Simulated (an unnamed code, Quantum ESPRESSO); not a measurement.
# Gd2O3 (P-3m1): modes at Γ and the response to a field

Wanted: the vibrations of Gd2O3 (P-3m1) at Γ, by two programs.

Calculated with Quantum ESPRESSO 7.5; DFT PBEsol, scalar-relativistic, plane waves, PseudoDojo norm-conserving, 4f in core pseudopotentials.

Most raw output is cut from this account.

### 1. The starting structure

It takes space group P-3m1 (No. 164, trigonal). The conventional cell has a = 3.729 Å, b = 3.729 Å, c = 5.894 Å, α = 90.00°, β = 90.00°, γ = 120.00°. Nearest to Gd lie 7 O at 2.24 to 2.60 Å. O has 6 Gd at 2.60 Å nearest. O has 4 Gd at 2.24 to 2.34 Å nearest. Farther neighbours and most contacts between anions are not listed.

### 2. A first look

A cheap run with smearing and empty bands tells whether the crystal has a gap, which decides between fixed occupations and smearing later on.

Input file probe.in:

```
&CONTROL
  calculation = 'scf'
  prefix      = 'x'
  outdir      = './tmp'
  pseudo_dir  = './pseudo'
  tprnfor     = .true.
  tstress     = .true.
  verbosity   = 'high'
/
&SYSTEM
  ibrav       = 0
  nat         = 5
  ntyp        = 2
  ecutwfc     = 84.0
  input_dft   = 'pbesol'
  occupations = 'smearing'
  smearing    = 'gaussian'
  degauss     = 0.01
/
&ELECTRONS
  conv_thr         = 1.0d-07
  mixing_beta      = 0.7
  electron_maxstep = 100
/
ATOMIC_SPECIES
 Gd    157.2500  Gd.upf
 O      15.9990  O.upf
CELL_PARAMETERS angstrom
     3.728525920    0.000000000    0.000000000
    -1.864262960    3.228998160    0.000000000
     0.000000000    0.000000000    5.894128760
ATOMIC_POSITIONS crystal
 Gd     0.666666670   0.333333330   0.752123250
 Gd     0.333333330   0.666666670   0.247876750
 O      0.000000000   0.000000000   0.000000000
 O      0.666666670   0.333333330   0.354310870
 O      0.333333330   0.666666670   0.645689130
K_POINTS automatic
 6 6 4 0 0 0
```

Command:

```sh
$ OMP_NUM_THREADS=1 mpirun -n 4 pw.x -nk 4 -in probe.in > probe.out
```

Read from the output:

```
volume per atom   : 14.19 Å³
pressure          : -6.292 GPa
gap on the k-mesh : 4.002 eV
```

A gap of 4.0 eV opens on this mesh, so the crystal is taken as an insulator; the start stands at -6.3 GPa.

### 3. Relaxation

The relaxation runs at a cutoff a fifth above that of the response, since stress converges more slowly with the basis than frequencies do. Forces and stress are brought to rest with tight thresholds.

Input file relax.in:

```
&CONTROL
  calculation   = 'vc-relax'
  prefix        = 'x'
  outdir        = './tmp'
  pseudo_dir    = './pseudo'
  tprnfor       = .true.
  tstress       = .true.
  forc_conv_thr = 2.0d-05
  etot_conv_thr = 1.0d-07
  nstep         = 40
/
&SYSTEM
  ibrav       = 0
  nat         = 5
  ntyp        = 2
  ecutwfc     = 101
  input_dft   = 'pbesol'
  occupations = 'fixed'
  nbnd        = 22
/
&ELECTRONS
  conv_thr         = 1.0d-11
  mixing_beta      = 0.7
  electron_maxstep = 100
/
&IONS
/
&CELL
  press_conv_thr = 0.2
/
ATOMIC_SPECIES
 Gd    157.2500  Gd.upf
 O      15.9990  O.upf
CELL_PARAMETERS angstrom
     3.728525920    0.000000000    0.000000000
    -1.864262960    3.228998160    0.000000000
     0.000000000    0.000000000    5.894128760
ATOMIC_POSITIONS crystal
 Gd     0.666666670   0.333333330   0.752123250
 Gd     0.333333330   0.666666670   0.247876750
 O      0.000000000   0.000000000   0.000000000
 O      0.666666670   0.333333330   0.354310870
 O      0.333333330   0.666666670   0.645689130
K_POINTS automatic
 9 9 4 0 0 0
```

Command:

```sh
$ OMP_NUM_THREADS=1 mpirun -n 4 pw.x -nk 4 -in relax.in > relax.out
```

Relaxation path:

| step | energy less that of the first step (eV) | largest force (eV/Å) | pressure (GPa) | volume (Å³) |
| --- | --- | --- | --- | --- |
| 1 | 0.0000 | 0.4337 | -6.25 | 70.96 |
| 2 | -0.0566 | 0.0608 | -1.08 | 68.72 |
| 3 | -0.0584 | 0.0513 | -0.01 | 68.27 |
| 4 | -0.0586 | 0.0287 | 0.05 | 68.22 |
| 5 | -0.0587 | 0.0033 | 0.02 | 68.20 |
| 6 | -0.0588 | 0.0054 | 0.00 | 68.20 |
| 7 | -0.0588 | 0.0047 | 0.00 | 68.20 |
| 8 | -0.0588 | 0.0033 | -0.01 | 68.20 |
| 9 | -0.0588 | 0.0021 | 0.00 | 68.20 |
| 10 | -0.0588 | 0.0020 | 0.00 | 68.20 |
| 11 | -0.0588 | 0.0009 | 0.00 | 68.20 |
| 12 | -0.0588 | 0.0004 | 0.00 | 68.20 |
| 13 | -0.0587 | 0.0004 | 0.00 | 68.20 |

| conventional cell, symmetrised | before | after | change |
| --- | --- | --- | --- |
| a (Å) | 3.729 | 3.681 | -1.3 % |
| b (Å) | 3.729 | 3.681 | -1.3 % |
| c (Å) | 5.894 | 5.810 | -1.4 % |
| volume (Å³/atom) | 14.19 | 13.64 | -3.9 % |

The last row of the table of steps is pw.x's closing run on a basis chosen anew for the final cell, so its energy can jump.

This step gave:

* volume per atom: 13.64 Å³
* pressure: 0 GPa
* gap on the k-mesh: 4.029 eV

The volume changes by -3.9 % from the cell with which this run began.

### 4. Self-consistent run for the response

Perturbation theory inherits every error of the wavefunctions, so the threshold is set near the limit of the arithmetic. With a gap, occupations are fixed, which also allows the response to an electric field.

Input file scf.in:

```
&CONTROL
  calculation = 'scf'
  prefix      = 'x'
  outdir      = './tmp'
  pseudo_dir  = './pseudo'
  tprnfor     = .true.
  tstress     = .true.
/
&SYSTEM
  ibrav       = 0
  nat         = 5
  ntyp        = 2
  ecutwfc     = 84.0
  input_dft   = 'pbesol'
  occupations = 'fixed'
  nbnd        = 22
/
&ELECTRONS
  conv_thr         = 1.0d-12
  mixing_beta      = 0.7
  electron_maxstep = 100
/
ATOMIC_SPECIES
 Gd    157.2500  Gd.upf
 O      15.9990  O.upf
CELL_PARAMETERS angstrom
     3.681363667    0.000000000    0.000000000
    -1.840681833    3.188154456    0.000000000
     0.000000000    0.000000000    5.810410135
ATOMIC_POSITIONS crystal
 Gd     0.666666667   0.333333333   0.750893399
 Gd     0.333333333   0.666666667   0.249106601
 O      0.000000000   0.000000000   0.000000000
 O      0.666666667   0.333333333   0.354765666
 O      0.333333333   0.666666667   0.645234334
K_POINTS automatic
 9 9 4 0 0 0
```

Command:

```sh
$ OMP_NUM_THREADS=1 mpirun -n 4 pw.x -nk 4 -in scf.in > scf.out
```

Numbers from this step:

```
pressure : -0.02867 GPa
```

The cell stands at -0.029 GPa, close enough for phonons.

### 5. Zone-centre response

At q = 0 one unit cell holds all displacements; symmetry groups them into irreducible representations that are solved one by one. The response to a field gives ε∞ and the Born charges, which polar modes need.

Input file ph.in:

```
phonons
&INPUTPH
  prefix = 'x'
  outdir = './tmp'
  fildyn = 'g.dyn'
  tr2_ph = 1.0d-18
  epsil  = .true.
/
0.000000000000 0.000000000000 0.000000000000
```

Command:

```sh
$ OMP_NUM_THREADS=1 mpirun -n 4 ph.x -nk 4 -in ph.in > ph.out
```

Read from the output:

- miss of the charge sum rule: 5.60e-4 e
- largest acoustic frequency at the zone centre before the sum rule: -11.29 cm⁻¹
- highest optical zone-centre mode (no LO-TO term): 492.9 cm⁻¹
- lowest optical zone-centre mode: 106.0 cm⁻¹
- mean high-frequency dielectric constant: 4.634
- largest Born charge in size (third of the trace): 3.849 e

Born charge (rows field, columns displacement), before the sum rule (e), principal values of the symmetric part by kind of site:

| atom | atoms with these values | low | middle | high | mean |
| --- | --- | --- | --- | --- | --- |
| Gd1 | 2 | 3.62 | 3.96 | 3.96 | 3.85 |
| O3 | 1 | -2.60 | -2.60 | -2.42 | -2.54 |
| O4 | 2 | -2.66 | -2.66 | -2.41 | -2.58 |

In full for O3:

```
-2.60  0.00  0.00
 0.00 -2.60  0.00
 0.00  0.00 -2.42
```

High-frequency dielectric tensor:

```
4.68 0.00 0.00
0.00 4.68 0.00
0.00 0.00 4.54
```

The acoustic modes at Γ come out as far as 11.3 cm⁻¹ from zero, where they should vanish, a sizeable error of basis and grid or of the response kernel of this functional; the Born charges miss their sum rule by 5.6e-4 e, which is good.

### 6. Modes with the sum rule

A rigid shift of the crystal must cost nothing, but grids and finite bases break this; the acoustic sum rule is imposed before the matrix is diagonalised again. With Born charges the intensities follow, and the static dielectric tensor.

Input file dynmat.in:

```
&INPUT
  fildyn = 'g.dyn'
  asr    = 'crystal'
  fileig = 'dynmat.eig'
  lperm  = .true.
/
```

Command:

```sh
$ dynmat.x -in dynmat.in > dynmat.out
```

This step gave:

```
mean static dielectric constant : 21.41
```

Unit eigenvectors of the mass-weighted matrix after the sum rule; no LO-TO term. Modes at Γ, with each element's share of the kinetic energy:

| mode | frequency (cm⁻¹) | symmetry | Gd % | O % |
| --- | --- | --- | --- | --- |
| 1 | 0.0 | acoustic | 87 | 13 |
| 2 | 0.0 | acoustic | 87 | 13 |
| 3 | 0.0 | acoustic | 87 | 13 |
| 4 | 106.0 | Eg | 97 | 3 |
| 5 | 106.0 | Eg | 97 | 3 |
| 6 | 195.4 | A1g | 98 | 2 |
| 7 | 204.2 | Eu | 8 | 92 |
| 8 | 204.2 | Eu | 8 | 92 |
| 9 | 234.4 | A2u | 12 | 88 |
| 10 | 446.8 | Eu | 6 | 94 |
| 11 | 446.8 | Eu | 6 | 94 |
| 12 | 460.4 | A1g | 2 | 98 |
| 13 | 476.3 | A2u | 1 | 99 |
| 14 | 492.9 | Eg | 3 | 97 |
| 15 | 492.9 | Eg | 3 | 97 |

Displacements in mode 5 (106.0 cm⁻¹), the largest set to 1:
```
Gd1  1.00 -0.04  0.00
Gd2 -1.00  0.04  0.00
O3   0.00  0.00  0.00
O4  -0.51  0.02  0.00
O5   0.51 -0.02  0.00
```

Displacements in mode 9 (234.4 cm⁻¹), the largest set to 1:
```
Gd1  0.00  0.00 -0.11
Gd2  0.00  0.00 -0.11
O3   0.00  0.00  1.00
O4   0.00  0.00  0.57
O5   0.00  0.00  0.57
```

Degenerate modes summed, no LO-TO term. Infrared lines, with heights relative to the strongest:

| position (cm⁻¹) | lines merged | label | IR intensity, relative |
| --- | --- | --- | --- |
| 106 | 2 | Eg | 0.0 |
| 195 | 1 | A1g | 0.0 |
| 204 | 2 | Eu | 100 |
| 234 | 1 | A2u | 68 |
| 447 | 2 | Eu | 74 |
| 460 | 1 | A1g | 0.0 |
| 476 | 1 | A2u | 4.8 |
| 493 | 2 | Eg | 0.0 |

Static dielectric tensor (ions relaxed, fixed cell):

```
22.00  0.00  0.00
 0.00 22.00  0.00
 0.00  0.00 20.23
```

The rule also moves an optical mode by 2.4 cm⁻¹.

### 7. Sum rules set otherwise: a sum rule for molecules or wires on a crystal

This rule also removes rotations, which suits molecules and not a crystal; it is tried to see the harm.

Input file dynmat.in:

```
&INPUT
  fildyn = 'g.dyn'
  asr    = 'zero-dim'
  fileig = 'dynmat.eig'
  lperm  = .true.
/
```

Command:

```sh
$ dynmat.x -in dynmat.in > dynmat.out
```

The run ended normally, but on settings that are not sound.

The fault: a sum rule for molecules or wires on a crystal; 3 optical modes are projected out to zero frequency, as if they were rotations, and the static dielectric tensor is spoilt.

For a crystal the rule has to be 'simple' or 'crystal'.

Zone-centre frequencies as printed; negative means imaginary. Modes:

| mode | frequency (cm⁻¹) |
| --- | --- |
| 1 | 0 |
| 2 | 0 |
| 3 | 0 |
| 4 | 0 |
| 5 | 0 |
| 6 | 0 |
| 7 | 160.1 |
| 8 | 198.6 |
| 9 | 230.7 |
| 10 | 292.6 |
| 11 | 386.1 |
| 12 | 414.5 |
| 13 | 463.1 |
| 14 | 468.2 |
| 15 | 506.9 |

### 8. Sum rules set otherwise (asr no)

Without the rule the raw error of the acoustic modes shows.

Input file dynmat.in:

```
&INPUT
  fildyn = 'g.dyn'
  asr    = 'no'
  fileig = 'dynmat.eig'
  lperm  = .true.
/
```

Command:

```sh
$ dynmat.x -in dynmat.in > dynmat.out
```

Numbers from this step:

- mean static dielectric constant: 21.74

Zone-centre frequencies as printed; negative means imaginary. Modes:

| mode | frequency (cm⁻¹) |
| --- | --- |
| 1 | -11.29 |
| 2 | -11.29 |
| 3 | -11.03 |
| 4 | 106 |
| 5 | 106 |
| 6 | 195.4 |
| 7 | 201.8 |
| 8 | 201.8 |
| 9 | 232.6 |
| 10 | 447.2 |
| 11 | 447.2 |
| 12 | 460.4 |
| 13 | 476.5 |
| 14 | 492.9 |
| 15 | 492.9 |

Against the first rule no mode moves by more than 11.3 cm⁻¹.

### 9. Modes along a direction of q (1 0 0)

A longitudinal polar mode sets up a macroscopic field that stiffens it; the term hangs on the direction from which q goes to zero.

Input file dynmat.in:

```
&INPUT
  fildyn = 'g.dyn'
  asr    = 'crystal'
  fileig = 'dynmat.eig'
  q(1)   = 1.0
  q(2)   = 0.0
  q(3)   = 0.0
/
```

Command:

```sh
$ dynmat.x -in dynmat.in > dynmat.out
```

This step gave:

| Property | Result |
| --- | --- |
| highest mode moved by the LO-TO term | 606.3 cm⁻¹ |

Zone-centre frequencies as printed; negative means imaginary. Modes:

| mode | frequency (cm⁻¹) |
| --- | --- |
| 1 | 0 |
| 2 | 0 |
| 3 | 0 |
| 4 | 106 |
| 5 | 106 |
| 6 | 195.4 |
| 7 | 204.2 |
| 8 | 234.4 |
| 9 | 326.2 |
| 10 | 446.8 |
| 11 | 460.4 |
| 12 | 476.3 |
| 13 | 492.9 |
| 14 | 492.9 |
| 15 | 606.3 |

The field moves 2 modes; the highest of them now lies at 606 cm⁻¹, where the highest that moved away lay at 447.

### 10. The LO-TO splitting (0 0 1)

Input file dynmat.in:

```
&INPUT
  fildyn = 'g.dyn'
  asr    = 'crystal'
  fileig = 'dynmat.eig'
  q(1)   = 0.0
  q(2)   = 0.0
  q(3)   = 1.0
/
```

Command:

```sh
$ dynmat.x -in dynmat.in > dynmat.out
```

Numbers from this step:

```yaml
highest_mode_moved_by_the_lo_to_term: 539.0 cm⁻¹
```

Zone-centre frequencies as printed; negative means imaginary. Modes:

| mode | frequency (cm⁻¹) |
| --- | --- |
| 1 | 0 |
| 2 | 0 |
| 3 | 0 |
| 4 | 106 |
| 5 | 106 |
| 6 | 195.4 |
| 7 | 204.2 |
| 8 | 204.2 |
| 9 | 437.2 |
| 10 | 446.8 |
| 11 | 446.8 |
| 12 | 460.4 |
| 13 | 492.9 |
| 14 | 492.9 |
| 15 | 539 |

The field moves 2 modes; the highest of them now lies at 539 cm⁻¹, where the highest that moved away lay at 476.

### 11. Modes along a direction of q (1 1 1)

Input file dynmat.in:

```
&INPUT
  fildyn = 'g.dyn'
  asr    = 'crystal'
  fileig = 'dynmat.eig'
  q(1)   = 1.0
  q(2)   = 1.0
  q(3)   = 1.0
/
```

Command:

```sh
$ dynmat.x -in dynmat.in > dynmat.out
```

Read from the output:

```yaml
highest_mode_moved_by_the_lo_to_term: 587.8 cm⁻¹
```

Zone-centre frequencies as printed; negative means imaginary. Modes:

| mode | frequency (cm⁻¹) |
| --- | --- |
| 1 | 0 |
| 2 | 0 |
| 3 | 0 |
| 4 | 106 |
| 5 | 106 |
| 6 | 195.4 |
| 7 | 204.2 |
| 8 | 221.7 |
| 9 | 354 |
| 10 | 446.8 |
| 11 | 460.4 |
| 12 | 474.4 |
| 13 | 492.9 |
| 14 | 492.9 |
| 15 | 587.8 |

The field moves 4 modes; the highest of them now lies at 588 cm⁻¹, where the highest that moved away lay at 476.

### 12. The same in the unnamed code

A second program on the same cell, potentials, cutoff and meshes tests the implementation of the phonon response, not its convergence. Its field response is summed in its own way. Its k mesh is centred on Γ.

This step: DFT PBEsol, scalar-relativistic, plane waves, norm-conserving pseudopotentials, 4f in core (unnamed code).

Input file input.yaml:

```yaml
crystal:
  lattice:
    - [3.6813636667, 0.0, 0.0]
    - [-1.8406818333, 3.1881544559, 0.0]
    - [0.0, 0.0, 5.810410135]
  atoms:
    - { symbol: Gd, position: [0.6666666667, 0.3333333333, 0.7508933993] }
    - { symbol: Gd, position: [0.3333333333, 0.6666666667, 0.2491066007] }
    - { symbol: O, position: [0.0, 0.0, 0.0] }
    - { symbol: O, position: [0.6666666667, 0.3333333333, 0.3547656665] }
    - { symbol: O, position: [0.3333333333, 0.6666666667, 0.6452343335] }
kpoints:
  mp_grid: { grid: [9, 9, 4] }
hamiltonian:
  xc: pbesol
  pseudopotentials:
    kind: nc
    paw: { Gd: "pseudopotentials/pbe/nc/lanthanide_3plus/Gd.nc.paw" }
    accuracy: standard
scf:
  occupations: { method: fixed }
output:
  eigenvalues: true
basis:
  ecutwfc: 1142.878
phonons:
  method: dfpt
  dielectric: true
  rigid_motions: translations
```

Command:

```sh
$ dft run input.yaml --threads 4 --pin off --max-ram 16384MiB --backend cpu --events-out ev --progress --plain --runs-dir out
```

The job ended after 2.9 min (4 threads; peak memory 3 GiB).

This step gave:

```
sum-rule residual before enforcement             : 1.19e-4 eV/Å²
miss of the charge sum rule                      : 4.51e-4 e
estimated error of the dielectric tensor         : 0.01244
estimated error of the Born charges              : 0.01388 e
highest optical zone-centre mode (no LO-TO term) : 493.2 cm⁻¹
lowest optical zone-centre mode                  : 106.1 cm⁻¹
mean static dielectric constant                  : 21.00
highest mode moved by the LO-TO term             : 606.6 cm⁻¹
```

Transverse modes. Lines of the infrared spectrum (strongest = 100):

| position (cm⁻¹) | label | IR intensity ((D/Å)²/amu), degenerate modes summed, relative |
| --- | --- | --- |
| 106 | Eg | 0.0 |
| 195 | A1g | 0.0 |
| 209 | Eu | 100 |
| 236 | A2u | 67 |
| 448 | Eu | 73 |
| 460 | A1g | 0.0 |
| 478 | A2u | 4.5 |
| 493 | Eg | 0.0 |

### 13. The two compared: QE PseudoDojo and the unnamed code, PseudoDojo

Worked out from the results:

| Property | Result |
| --- | --- |
| root-mean-square difference | 1.97 cm⁻¹ |
| largest difference | 4.41 cm⁻¹ |

The 12 of 12 modes that differ most. Frequencies side by side:

| q (reciprocal lattice) | mode | QE PseudoDojo (cm⁻¹) | unnamed code, PseudoDojo (cm⁻¹) |
| --- | --- | --- | --- |
| 0 0 0 | 4 | 106 | 106.1 |
| 0 0 0 | 5 | 106 | 106.1 |
| 0 0 0 | 6 | 195.4 | 194.9 |
| 0 0 0 | 7 | 204.2 | 208.6 |
| 0 0 0 | 8 | 204.2 | 208.6 |
| 0 0 0 | 9 | 234.4 | 236 |
| 0 0 0 | 10 | 446.8 | 447.8 |
| 0 0 0 | 11 | 446.8 | 447.8 |
| 0 0 0 | 12 | 460.4 | 460.5 |
| 0 0 0 | 13 | 476.3 | 477.8 |
| 0 0 0 | 14 | 492.9 | 493.2 |
| 0 0 0 | 15 | 492.9 | 493.2 |

The two runs side by side. Further quantities:

| quantity | QE PseudoDojo | unnamed code, PseudoDojo |
| --- | --- | --- |
| mean ε∞ | 4.634 | 4.634 |
| largest Born charge in size (e; the first before, the second after the charge sum rule) | 3.849 | 3.849 |
| summed IR intensity ((D/Å)²/amu) | 98.69 | 98.66 |

At the zone centre the largest difference (acoustic modes at Γ apart) is 0.9 % of the highest mode, but 2 % of the mode at 204 cm⁻¹ on which it sits.

### 14. Cross-check with the unnamed code

The same cell goes through another code, with its own cutoff. It uses its own PAW datasets, so the potentials differ. Its k mesh is centred on Γ.

This step: DFT PBEsol, scalar-relativistic, plane waves, PAW (unnamed code).

input.yaml, as its differences from that of step 12:

```diff
@@ -15,6 +15,2 @@
   xc: pbesol
-  pseudopotentials:
-    kind: nc
-    paw: { Gd: "pseudopotentials/pbe/nc/lanthanide_3plus/Gd.nc.paw" }
-    accuracy: standard
 scf:
@@ -23,4 +19,2 @@
   eigenvalues: true
-basis:
-  ecutwfc: 1142.878
 phonons:
```

It took 7.1 s on 4 threads; peak memory 0.48 GiB.

The run ended with an error.

### 15. What came out

| Property | Result |
| --- | --- |
| space group after relaxation | P-3m1 |
| volume per atom | 13.6 Å³ |
| gap on the k-mesh | 4.03 eV |
| highest optical zone-centre mode (no LO-TO term) | 492.9 cm⁻¹ |
| lowest optical zone-centre mode | 106.0 cm⁻¹ |
| highest mode moved by the LO-TO term | 606.3 cm⁻¹ |
| mean high-frequency dielectric constant | 4.63 |
| largest Born charge in size (third of the trace) | 3.85 e |
| mean static dielectric constant | 21.4 |
| imaginary optical modes at the zone centre (no q mesh in this session) | none |
| largest difference from the unnamed code, PseudoDojo | 4.41 cm⁻¹ |

In words: At the PBEsol level the optical modes of Gd2O3 (P-3m1) at the zone centre (no LO-TO term) run from 106 to 493 cm⁻¹. Along the directions run, the highest mode that the macroscopic field moves lies at 606 cm⁻¹. Lattice motion raises the mean dielectric constant from 4.634 to 21.41. Of the 12 optical modes, 6 are Raman active alone and 6 are infrared active alone; inversion symmetry keeps the two sets apart. QE PseudoDojo and the unnamed code, PseudoDojo differ by 2.0 cm⁻¹ in the root mean square and by 4.4 cm⁻¹ at most, 0.9 % of the highest mode compared (acoustic modes at Γ left out). These are harmonic frequencies at zero temperature: anharmonic shifts and linewidths and thermal expansion are left out. Spin-orbit coupling is left out, which can matter for the heavy elements here. The 4f electrons are frozen in the core as for a trivalent ion, in files made for PBE, so their moments and any magnetic order are left out. The structure comes from a database and need not be the phase that is stable at ambient conditions.

[Host names and launcher messages were left out of these logs when they were recorded.]

[Logs are printed without paths, hosts, clocks, repeated set-up lines and the standing remarks that a program may print on its own settings, such as how far it seeks lower states.]

[Hosts, paths, dates, database ids (printed as entryN), source tags and the programs' standing remarks are cut or masked in the printed files.]
